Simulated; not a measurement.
# Magnetic state of NaCrO2 from several starts, part 2 of 2

Does NaCrO2 prefer parallel or opposed moments?

Plane-wave spin-polarised DFT; first run at PBEsol with U = 3.5 eV on Cr d; each input names its own settings.

So far, largest site moment (μB): step 2 (order 1, typed as ferro +) 2.50; step 3 (order 2, typed as antiferro q=(1/2,1/2,1/2) +−) 2.50; step 4 (run 3 (antiferro q=(0,1/2,1/2) +−)) 2.46.

In doubt: couplings from runs with rigid moments are approximate, which bears on exchange couplings and what follows from them.

## 5. Run 4 (antiferro q=(0,0,1/2) +−)

Level of this step: PBEsol with U = 3.5 eV on Cr d; plane-wave spin-polarised DFT, collinear, default PAW files, self-consistent single point.

A self-consistent run from these starting moments shows which magnetic state they lead to.

The shells start from the occupation matrices of the lowest run so far, in the hope that the orders share one orbital state.

This order needs a doubled cell of 8 atoms.

This run holds the same structure in another cell (b 11.183 → 5.592 Å, c 10.781 → 11.183 Å, α 15.4 → 30.8°, β 27.0 → 30.8°).

input.yaml reads:

```yaml
crystal:
  lattice:
    - [1.48625, 0.858087, 5.3218]
    - [-1.48625, 0.858087, 5.3218]
    - [0.0, -3.432348, 10.6436]
  atoms:
    - { symbol: Na, position: [0.5, 0.5, 0.25] }
    - { symbol: Na, position: [0.5, 0.5, 0.75] }
    - { symbol: Cr, position: [0.0, 0.0, 0.0], spin: 3.0 }
    - { symbol: Cr, position: [0.0, 0.0, 0.5], spin: -3.0 }
    - { symbol: O, position: [0.26719628, 0.26719628, 0.13359814] }
    - { symbol: O, position: [0.26719628, 0.26719628, 0.63359814] }
    - { symbol: O, position: [0.73280372, 0.73280372, 0.36640186] }
    - { symbol: O, position: [0.73280372, 0.73280372, 0.86640186] }
magnetization:
  spin_polarized: true
kpoints:
  mp_grid: { grid: [12, 12, 6] }
hamiltonian:
  xc: pbesol
  hubbard:
    occupation_matrices:
      a1_more:
        matrix:
          - [0.9903, -0.0024, -0.0014, 0.0013, 0.0023]
          - [-0.0024, 0.5862, 0.0003, -0.0039, 0.3141]
          - [-0.0014, 0.0003, 0.5858, 0.3186, -0.0039]
          - [0.0013, -0.0039, 0.3186, 0.7367, 0.0071]
          - [0.0023, 0.3141, -0.0039, 0.0071, 0.7449]
      a1_less:
        matrix:
          - [0.0858, 0.0002, 0.0001, 0.001, 0.0018]
          - [0.0002, 0.1787, -0.0031, 0.0012, -0.0722]
          - [0.0001, -0.0031, 0.1823, -0.0736, 0.0012]
          - [0.001, 0.0012, -0.0736, 0.1434, 0.0]
          - [0.0018, -0.0722, 0.0012, 0.0, 0.1434]
    sites:
      - { site: 2, l: d, u_eff: 3.5, starting_ns: [{ spin: up, occupation_matrix: a1_more }, { spin: down, occupation_matrix: a1_less }] }
      - { site: 3, l: d, u_eff: 3.5, starting_ns: [{ spin: up, occupation_matrix: a1_less }, { spin: down, occupation_matrix: a1_more }] }
scf:
  occupations: { method: fermi_dirac, width: 0.05 }
  lower_state_search: "off"
checkpoint:
  write: ground.run
  compress: false
  write_wavefunctions: false
  write_every: 100000
```

On the command line:

```
$ dft run input.yaml --threads 4 --pin off --max-ram 8192MiB --backend cpu --events-out ev --progress --plain --runs-dir out
```

Numbers of over 12 decimals in the logs are rounded to 6 here.

Output:

```text
Warning: crystal.symmetry: narrowed to the stabiliser of the occupation matrices — unitary ops 4 → 2, anti-unitary 4 → 2; lowered by the specified shells (site 2, l: d), (site 3, l: d); largest admitted image defect 2.2e-16, smallest excluded 1.4e-2 — at a splitting's scale: the group the occupation matrices' own texture admits
[...]
Crystal: 8 atoms, lattice volume = 81.445 Å³
[...]
Free energy (F): -11894.703291 eV
[...]
Internal energy: -11894.703291 eV  (E = F + TS)
E sigma→0 (E₀):  -11894.703291 eV
Fermi energy:    10.818486 eV
[...]
--- Specified on-site occupations, and those of the state reported ---
  electrons in the specified blocks: 8.7550 specified, 8.7552 found
[...]
Occupation matrices written to <dir>
[key lines of the parts left out:]
SCF converged after 14 iterations
Magnetization: 0.0000 μB (35.0000 up, 35.0000 down)
```

Run time: 45 s. Hardware: 4 threads of Intel Xeon Platinum 8259CL at 2.50GHz (Skylake/Cascade Lake), shared host; peak memory 2.4 GiB; 2.9 min of CPU time.

The run ends antiferromagnetic, with moments up to 2.46 μB, 2.39 meV an atom below the first run in free energy.

## 6. Run 5 (antiferro q=(0,1/2,1/2) +−)

An open shell under U can end in several orbital states, so this order is run again from the occupation matrices of the lowest run so far.

input.yaml reads:

```yaml
crystal:
  lattice:
    - [1.48625, 0.858087, 5.3218]
    - [-2.9725, 1.716174, 10.6436]
    - [-1.48625, -0.858087, 10.6436]
  atoms:
    - { symbol: Na, position: [0.5, 0.0, 0.5] }
    - { symbol: Na, position: [0.5, 0.5, 0.5] }
    - { symbol: Cr, position: [0.0, 0.0, 0.0], spin: 3.0 }
    - { symbol: Cr, position: [0.0, 0.5, 0.0], spin: -3.0 }
    - { symbol: O, position: [0.26719628, 0.0, 0.26719628] }
    - { symbol: O, position: [0.26719628, 0.5, 0.26719628] }
    - { symbol: O, position: [0.73280372, 0.0, 0.73280372] }
    - { symbol: O, position: [0.73280372, 0.5, 0.73280372] }
magnetization:
  spin_polarized: true
kpoints:
  mp_grid: { grid: [12, 6, 12] }
hamiltonian:
  xc: pbesol
  hubbard:
    occupation_matrices:
      a1_more:
        matrix:
          - [0.9903, 0.0, 0.0027, -0.0027, 0.0]
          - [0.0, 0.5856, 0.0, 0.0, 0.3208]
          - [0.0027, 0.0, 0.5864, 0.3119, 0.0]
          - [-0.0027, 0.0, 0.3119, 0.749, 0.0]
          - [0.0, 0.3208, 0.0, 0.0, 0.7326]
      a1_less:
        matrix:
          - [0.0858, 0.0, -0.0002, -0.002, 0.0]
          - [0.0, 0.1841, 0.0, 0.0, -0.0742]
          - [-0.0002, 0.0, 0.1769, -0.0714, 0.0]
          - [-0.002, 0.0, -0.0714, 0.1433, 0.0]
          - [0.0, -0.0742, 0.0, 0.0, 0.1434]
    sites:
      - { site: 2, l: d, u_eff: 3.5, starting_ns: [{ spin: up, occupation_matrix: a1_more }, { spin: down, occupation_matrix: a1_less }] }
      - { site: 3, l: d, u_eff: 3.5, starting_ns: [{ spin: up, occupation_matrix: a1_less }, { spin: down, occupation_matrix: a1_more }] }
scf:
  occupations: { method: fermi_dirac, width: 0.05 }
  lower_state_search: "off"
checkpoint:
  write: ground.run
  compress: false
  write_wavefunctions: false
  write_every: 100000
```

Output:

```text
[...]
Crystal: 8 atoms, lattice volume = 81.445 Å³
Basis set: ecut = 420 eV, 1595 PW (Γ), FFT grids on a1, a2−a3, −2a1+a3
Bands: 46, of which v1, the nominal top of the filled ones, is band 35 counted from 1 (34 counted from 0)
Symmetry: 2 space group operations
k-points: 436 of 864
[...]
Starting moments: Σ|m| = 6 μB on 2 of 8 sites
[...]
Free energy (F): -11894.702724 eV
[...]
Internal energy: -11894.702724 eV  (E = F + TS)
E sigma→0 (E₀):  -11894.702724 eV
Fermi energy:    10.797052 eV
[...]
--- Specified on-site occupations, and those of the state reported ---
  electrons in the specified blocks: 8.7548 specified, 8.7551 found
[...]
Occupation matrices written to <dir>
[key lines of the parts left out:]
SCF converged after 14 iterations
Magnetization: 0.0000 μB (35.0000 up, 35.0000 down)
```

The job ended after 43 s (4 threads; peak memory 2.4 GiB; 2.7 min of CPU time).

The run ends antiferromagnetic, with moments up to 2.46 μB, 2.32 meV an atom below the first run in free energy.

It ends on the same state as the earlier run of this order.

## 7. Start 6: ferro +

The same order again, its shells started from the orbital state of the lowest run.

input.yaml reads:

```yaml
crystal:
  lattice:
    - [1.48625, 0.858087, 5.3218]
    - [-1.48625, 0.858087, 5.3218]
    - [0.0, -1.716174, 5.3218]
  atoms:
    - { symbol: Na, position: [0.5, 0.5, 0.5] }
    - { symbol: Cr, position: [0.0, 0.0, 0.0], spin: 3.0 }
    - { symbol: O, position: [0.26719628, 0.26719628, 0.26719628] }
    - { symbol: O, position: [0.73280372, 0.73280372, 0.73280372] }
magnetization:
  spin_polarized: true
kpoints:
  mp_grid: { grid: [12, 12, 12] }
hamiltonian:
  xc: pbesol
  hubbard:
    occupation_matrices:
      a1_more:
        matrix:
          - [0.9903, 0.0, 0.0027, -0.0027, 0.0]
          - [0.0, 0.5856, 0.0, 0.0, 0.3208]
          - [0.0027, 0.0, 0.5864, 0.3119, 0.0]
          - [-0.0027, 0.0, 0.3119, 0.749, 0.0]
          - [0.0, 0.3208, 0.0, 0.0, 0.7326]
      a1_less:
        matrix:
          - [0.0858, 0.0, -0.0002, -0.002, 0.0]
          - [0.0, 0.1841, 0.0, 0.0, -0.0742]
          - [-0.0002, 0.0, 0.1769, -0.0714, 0.0]
          - [-0.002, 0.0, -0.0714, 0.1433, 0.0]
          - [0.0, -0.0742, 0.0, 0.0, 0.1434]
    sites:
      - { site: 1, l: d, u_eff: 3.5, starting_ns: [{ spin: up, occupation_matrix: a1_more }, { spin: down, occupation_matrix: a1_less }] }
scf:
  occupations: { method: fermi_dirac, width: 0.05 }
  lower_state_search: "off"
checkpoint:
  write: ground.run
  compress: false
  write_wavefunctions: false
  write_every: 100000
```

Output:

```text
[...]
Crystal: 4 atoms, lattice volume = 40.722 Å³
Basis set: ecut = 420 eV, 785 PW (Γ), FFT grids on a1−a3, a2−a3, a3
Bands: 23, of which v1, the nominal top of the filled ones, is band 18 counted from 1 (17 counted from 0)
Symmetry: 4 space group operations
k-points: 476 of 1728
[...]
Starting moments: Σ|m| = 3 μB on 1 of 4 sites
[...]
Free energy (F): -5947.342071 eV
[...]
Internal energy: -5947.342071 eV  (E = F + TS)
E sigma→0 (E₀):  -5947.342071 eV
Fermi energy:    10.858242 eV
[...]
--- Specified on-site occupations, and those of the state reported ---
  electrons in the specified blocks: 4.3774 specified, 4.3755 found
[...]
Occupation matrices written to <dir>
[key lines of the parts left out:]
SCF converged after 13 iterations
Magnetization: 3.0000 μB (19.0000 up, 16.0000 down)
```

Run time: 20 s. Hardware: 4 threads; peak memory 1 GiB.

The run ends ferromagnetic, with moments up to 2.50 μB.

It ends on the same state as the earlier run of this order.

## 8. Start 7: antiferro q=(1/2,1/2,1/2) +−

The same order again, its shells started from the orbital state of the lowest run.

input.yaml reads:

```yaml
crystal:
  lattice:
    - [2.9725, 1.716174, 10.6436]
    - [0.0, 1.716174, 10.6436]
    - [1.48625, -0.858087, 10.6436]
  atoms:
    - { symbol: Na, position: [0.75, 0.5, 0.5] }
    - { symbol: Na, position: [0.25, 0.5, 0.5] }
    - { symbol: Cr, position: [0.0, 0.0, 0.0], spin: 3.0 }
    - { symbol: Cr, position: [0.5, 0.0, 0.0], spin: -3.0 }
    - { symbol: O, position: [0.86640186, 0.26719628, 0.26719628] }
    - { symbol: O, position: [0.36640186, 0.26719628, 0.26719628] }
    - { symbol: O, position: [0.63359814, 0.73280372, 0.73280372] }
    - { symbol: O, position: [0.13359814, 0.73280372, 0.73280372] }
magnetization:
  spin_polarized: true
kpoints:
  mp_grid: { grid: [6, 12, 12] }
hamiltonian:
  xc: pbesol
  hubbard:
    occupation_matrices:
      a1_more:
        matrix:
          - [0.9903, 0.0, 0.0027, -0.0027, 0.0]
          - [0.0, 0.5856, 0.0, 0.0, 0.3208]
          - [0.0027, 0.0, 0.5864, 0.3119, 0.0]
          - [-0.0027, 0.0, 0.3119, 0.749, 0.0]
          - [0.0, 0.3208, 0.0, 0.0, 0.7326]
      a1_less:
        matrix:
          - [0.0858, 0.0, -0.0002, -0.002, 0.0]
          - [0.0, 0.1841, 0.0, 0.0, -0.0742]
          - [-0.0002, 0.0, 0.1769, -0.0714, 0.0]
          - [-0.002, 0.0, -0.0714, 0.1433, 0.0]
          - [0.0, -0.0742, 0.0, 0.0, 0.1434]
    sites:
      - { site: 2, l: d, u_eff: 3.5, starting_ns: [{ spin: up, occupation_matrix: a1_more }, { spin: down, occupation_matrix: a1_less }] }
      - { site: 3, l: d, u_eff: 3.5, starting_ns: [{ spin: up, occupation_matrix: a1_less }, { spin: down, occupation_matrix: a1_more }] }
scf:
  occupations: { method: fermi_dirac, width: 0.05 }
  lower_state_search: "off"
checkpoint:
  write: ground.run
  compress: false
  write_wavefunctions: false
  write_every: 100000
```

Output:

```text
[...]
Crystal: 8 atoms, lattice volume = 81.445 Å³
Basis set: ecut = 420 eV, 1559 PW (Γ), FFT grids on a1−a3, a2−a3, a3
Bands: 46, of which v1, the nominal top of the filled ones, is band 35 counted from 1 (34 counted from 0)
Symmetry: 4 space group operations
k-points: 242 of 864
[...]
Starting moments: Σ|m| = 6 μB on 2 of 8 sites
[...]
Free energy (F): -11894.683863 eV
[...]
Internal energy: -11894.683863 eV  (E = F + TS)
E sigma→0 (E₀):  -11894.683863 eV
Fermi energy:    10.879948 eV
[...]
--- Specified on-site occupations, and those of the state reported ---
  electrons in the specified blocks: 8.7548 specified, 8.7511 found
[...]
Occupation matrices written to <dir>
[key lines of the parts left out:]
SCF converged after 13 iterations
Magnetization: 0.0000 μB (35.0000 up, 35.0000 down)
```

Wall time 35 s (4 threads); peak memory 1.7 GiB; 2.2 min of CPU time.

The run ends antiferromagnetic, with moments up to 2.50 μB.

It ends on the same state as the earlier run of this order.

## 9. The states side by side

Lowest of the starts tried; no proof of the ground state. Ranking, by row:

```
                 typed order        final state  order kept  energy over the lowest (meV an atom)  energy (meV a magnetic atom)  largest moment (μB)  net moment (μB a cell)  atoms
    antiferro q=(0,0,1/2) +-  antiferromagnetic         yes                                     0                             0                 2.46                       0      8
  antiferro q=(0,1/2,1/2) +-  antiferromagnetic         yes                                 0.071                         0.284                 2.46                       0      8
                     ferro +      ferromagnetic         yes                                 2.394                         9.575                  2.5                       3      4
antiferro q=(1/2,1/2,1/2) +-  antiferromagnetic         yes                                 2.429                         9.714                  2.5                       0      8
```

## 10. Against a Heisenberg model

Couplings from a run on the lowest state (rigid moments), the nearest shells, then any above a tenth of the largest J:

```
 pair  distance (Å)  mean J (meV)  range within the shell (meV)
Cr–Cr          2.97        -0.729                          0.39
Cr–Cr          5.15        0.0588                        0.0094
Cr–Cr          5.59       0.00536                             0
Cr–Cr          5.95        -0.281                         0.016
Cr–Cr          6.33       -0.0176                             0
Cr–Cr          7.00       0.00999                             0
Cr–Cr          7.86       0.00362                             0
Cr–Cr          8.16        1.9e-4                             0
```

With E = −Σ J e·e over ordered pairs, summed pair by pair out to 11.72 Å, the orders cost (meV a magnetic atom):

```
                 typed order  self-consistent  from the couplings
    antiferro q=(0,0,1/2) +-              0.0                 0.0
  antiferro q=(0,1/2,1/2) +-              0.3                 1.9
                     ferro +              9.6                 6.5
antiferro q=(1/2,1/2,1/2) +-              9.7                 6.6
```

## 11. Outcome

```json
{
  "lowest state found": "antiferromagnetic (typed antiferro q=(0,0,1/2) +−)",
  "largest site moment in that state": "2.46 μB",
  "net moment a cell in that state": "0 μB",
  "next state": "antiferromagnetic, 0.284 meV a magnetic atom higher"
}
```

Of the runs that finished, the antiferromagnetic state from the start «antiferro q=(0,0,1/2) +−» lies lowest, with moments up to 2.46 μB, 0.28 meV a magnetic atom below the next, another antiferromagnetic state. The two lowest states lie so close that the mesh, the functional or spin–orbit coupling could swap them. The moments on Cr change by no more than 2 % between the orders, so they keep their size. A coupling run on the lowest state with moments reads a negative rotation (-5.0 meV a cell at q = (0.00, 0.31, 0.38) of its cell, a point of a coarse mesh), so another order, collinear or not, may lie lower; for orders in the ranking the self-consistent energies outweigh this reading. The couplings rank the orders as the self-consistent runs do; the largest miss is 3.16 meV, on an order at 9.71 meV.

**Limits.** Only 4 distinct collinear end states were compared; further patterns, canted and longer-period orders are not in the ranking. The cell is a database entry; whether it is the phase that this substance takes at low temperature was not checked, so the results belong to this structure alone. The program's own search for lower states was off in the run that this rests on.

[Logs and program files are shortened in this print: banners, set-up blocks, solver, clock and traceback lines can be left out without a mark of their own.]

[Logs are printed without paths, hosts, clocks, repeated set-up lines and the standing remarks that a program may print on its own settings, such as how far it seeks lower states.]

[Hosts, paths, dates, database ids (printed as entryN), source tags and the programs' standing remarks are cut or masked in the printed files.]

[Where a cell is said to come from a database of computed structures, the database is the Materials Project.]
